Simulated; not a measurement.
# Ag2S (P2_1/c): the LDA gap against the k mesh of the density

Aim: see how gap, energy and time of Ag2S (P2_1/c) follow the k mesh of the density.

Main program and level: unnamed code; DFT, LDA, plane waves, PAW.

Most raw output is cut from this account.

## Step 1: The structure

The structure is monoclinic, space group P2_1/c (No. 14). The conventional cell has a = 4.231 Å, b = 6.930 Å, c = 8.290 Å, α = 90.00°, β = 110.70°, γ = 90.00°. Nearest to Ag lie 3 S at 2.48 to 3.03 Å. Ag has 4 S at 2.55 to 2.99 Å nearest. Nearest to S lie 7 Ag at 2.48 to 3.03 Å. Farther neighbours and most contacts between anions are not listed.

The cell and positions come from the Crystallography Open Database and are kept as given unless a step says otherwise. The default PAW set here is soft_2. Its files were made with PBE.

## Step 2: k mesh of the density: 2×2×2

Input file input.yaml:

```yaml
crystal:
  lattice:
    - [4.231, 0.0, 0.0]
    - [0.0, 6.93, 0.0]
    - [-2.9302236439, 0.0, 7.7552644279]
  atoms:
    - { symbol: Ag, position: [0.4562, 0.9831, 0.6925] }
    - { symbol: Ag, position: [0.5438, 0.4831, 0.8075] }
    - { symbol: Ag, position: [0.5438, 0.0169, 0.3075] }
    - { symbol: Ag, position: [0.4562, 0.5169, 0.1925] }
    - { symbol: Ag, position: [0.8535, 0.6787, 0.5638] }
    - { symbol: Ag, position: [0.1465, 0.1787, 0.9362] }
    - { symbol: Ag, position: [0.1465, 0.3213, 0.4362] }
    - { symbol: Ag, position: [0.8535, 0.8213, 0.0638] }
    - { symbol: S, position: [0.2388, 0.762, 0.8694] }
    - { symbol: S, position: [0.7612, 0.262, 0.6306] }
    - { symbol: S, position: [0.7612, 0.238, 0.1306] }
    - { symbol: S, position: [0.2388, 0.738, 0.3694] }
kpoints:
  mp_grid: { grid: [2, 2, 2] }
  band_path:
    path:
      - [0.0, 0.0, 0.0]
      - [0.0, 0.5, 0.0]
      - [0.0, 0.5, 0.5]
      - [0.0, 0.0, 0.5]
      - [-0.5, 0.0, 0.5]
      - [-0.5, 0.5, 0.5]
      - [-0.5, 0.5, 0.0]
      - [-0.5, 0.0, 0.0]
      - [-0.1, 0.0, 0.0]
    npoints: 1
hamiltonian:
  xc: lda
scf:
  occupations: { method: fixed }
  n_extra_bands: 8
output:
  eigenvalues: true
```

On the command line:

```sh
$ dft run input.yaml --threads 3 --pin off --max-ram 92160MiB --backend cuda --events-out ev --progress --plain --runs-dir out --devices 1 --max-vram 13GiB
```

Wall time 12 s (1 × NVIDIA H100 80GB HBM3 (shared by 6 runs) with 3 threads of AMD EPYC 7R13 (Zen 3), shared host); peak memory 0.95 GiB.

This step gave:

```
gap                  : 0.5699 eV
valence top at       : k = (-0.100, 0.000, 0.000)
conduction bottom at : Γ
least direct gap     : 0.5997 eV
```

The gap is indirect, with the least direct gap 0.03 eV higher.

## Step 3: k mesh of the density: 4×2×2

Changes to input.yaml since step 2:

```diff
@@ -19,3 +19,3 @@
 kpoints:
-  mp_grid: { grid: [2, 2, 2] }
+  mp_grid: { grid: [4, 2, 2] }
   band_path:
@@ -39 +39,5 @@
   eigenvalues: true
+  write_density: true
+  write_potential: true
+  elf: true
+  volumetric_format: npy
```

It took 7.8 s on 1 × NVIDIA H100 80GB HBM3 (shared by 6 runs) with 3 threads; peak memory 1 GiB; 10 s of CPU time.

Numbers from this step:

* gap: 0.5691 eV
* valence top at: k = (-0.100, 0.000, 0.000)
* conduction bottom at: Γ
* least direct gap: 0.5986 eV

The gap is 0.569 eV, −0.001 eV from the run before at this level.

## Step 4: k mesh of the density: 6×4×4 (the default)

Changes to input.yaml since step 3:

```diff
@@ -19,3 +19,3 @@
 kpoints:
-  mp_grid: { grid: [4, 2, 2] }
+  mp_grid: { grid: [6, 4, 4] }
   band_path:
@@ -26,8 +26,10 @@
       - [0.0, 0.0, 0.5]
+      - [0.0, 0.0, 0.0]
       - [-0.5, 0.0, 0.5]
       - [-0.5, 0.5, 0.5]
+      - [0.0, 0.5, 0.0]
       - [-0.5, 0.5, 0.0]
       - [-0.5, 0.0, 0.0]
-      - [-0.1, 0.0, 0.0]
-    npoints: 1
+      - [0.0, 0.0, 0.0]
+    npoints: 10
 hamiltonian:
@@ -35,3 +37,3 @@
 scf:
-  occupations: { method: fixed }
+  occupations: { method: fermi_dirac, width: 0.02 }
   n_extra_bands: 8
```

Run time: 17 s. Hardware: 1 × NVIDIA H100 80GB HBM3 (shared by 6 runs) with 3 threads; peak memory 1.3 GiB; 29 s of CPU time.

This step gave:

| Property | Result |
| --- | --- |
| gap | 0.5727 eV |
| valence top at | k = (-0.100, 0.000, 0.000) |
| conduction bottom at | Γ |
| least direct gap | 0.6026 eV |

The gap is 0.573 eV, +0.004 eV from the run before at this level.

## Step 5: k mesh of the density: 8×6×4

Changes to input.yaml since step 4:

```diff
@@ -19,3 +19,3 @@
 kpoints:
-  mp_grid: { grid: [6, 4, 4] }
+  mp_grid: { grid: [8, 6, 4] }
   band_path:
@@ -26,10 +26,8 @@
       - [0.0, 0.0, 0.5]
-      - [0.0, 0.0, 0.0]
       - [-0.5, 0.0, 0.5]
       - [-0.5, 0.5, 0.5]
-      - [0.0, 0.5, 0.0]
       - [-0.5, 0.5, 0.0]
       - [-0.5, 0.0, 0.0]
-      - [0.0, 0.0, 0.0]
-    npoints: 10
+      - [-0.1, 0.0, 0.0]
+    npoints: 1
 hamiltonian:
@@ -37,3 +35,3 @@
 scf:
-  occupations: { method: fermi_dirac, width: 0.02 }
+  occupations: { method: fixed }
   n_extra_bands: 8
```

Run time: 29 s. Hardware: 1 × NVIDIA H100 80GB HBM3 (shared by 6 runs) with 3 threads; peak memory 1.4 GiB; 47 s of CPU time.

This step gave:

- gap: 0.5712 eV
- valence top at: k = (0.125, 0.000, 0.000)
- conduction bottom at: Γ
- least direct gap: 0.6026 eV

The gap is 0.571 eV, −0.002 eV from the run before at this level.

## Step 6: The series

Differences are against the last row; a negative gap means that bands overlap, and a run with a band path holds that path's time. Times are wall times on 1 × NVIDIA H100 80GB HBM3 (shared by 6 runs) with 3 threads of AMD EPYC 7R13 (Zen 3), shared host, good to a factor of about two.

```tsv
k mesh of the density	gap (eV)	direct gap (eV)	gap error (eV)	energy error (meV/atom)	irreducible k	time
2×2×2	0.570	0.600	−0.001	+69.5	8	12 s
4×2×2	0.569	0.599	−0.002	+11.0	12	7.8 s
6×4×4	0.573	0.603	+0.002	+0.3	42	17 s
8×6×4	0.571	0.603	+0.000	+0.0	72	29 s
```

## Step 7: Outcome

```json
{
 "2×2×2": "0.570 eV",
 "4×2×2": "0.569 eV",
 "6×4×4": "0.573 eV",
 "8×6×4": "0.571 eV"
}
```

The gap holds to 0.02 eV from 2×2×2 on, the cheapest setting tried. At 2×2×2 the gap is off by −0.001 eV and the energy by +69 meV/atom. The gap is read over the mesh and added points near the edges, so meshes differ mainly through the density and, for a hybrid, the exchange operator.

[Paths, hosts, dates, memory and timing lines, banners, echoed tables and standing remarks are left out of the program output.]

[Logs are printed without paths, hosts, clocks, repeated set-up lines and the standing remarks that a program may print on its own settings, such as how far it seeks lower states.]

[Runs of the session that timed out or met a known fault of the program may be left out.]

[Cells called generated may have been cut or substituted from an entry of the Crystallography Open Database or the Materials Project.]

[Hosts, paths, dates, database ids (printed as entryN), source tags and the programs' standing remarks are cut or masked in the printed files.]
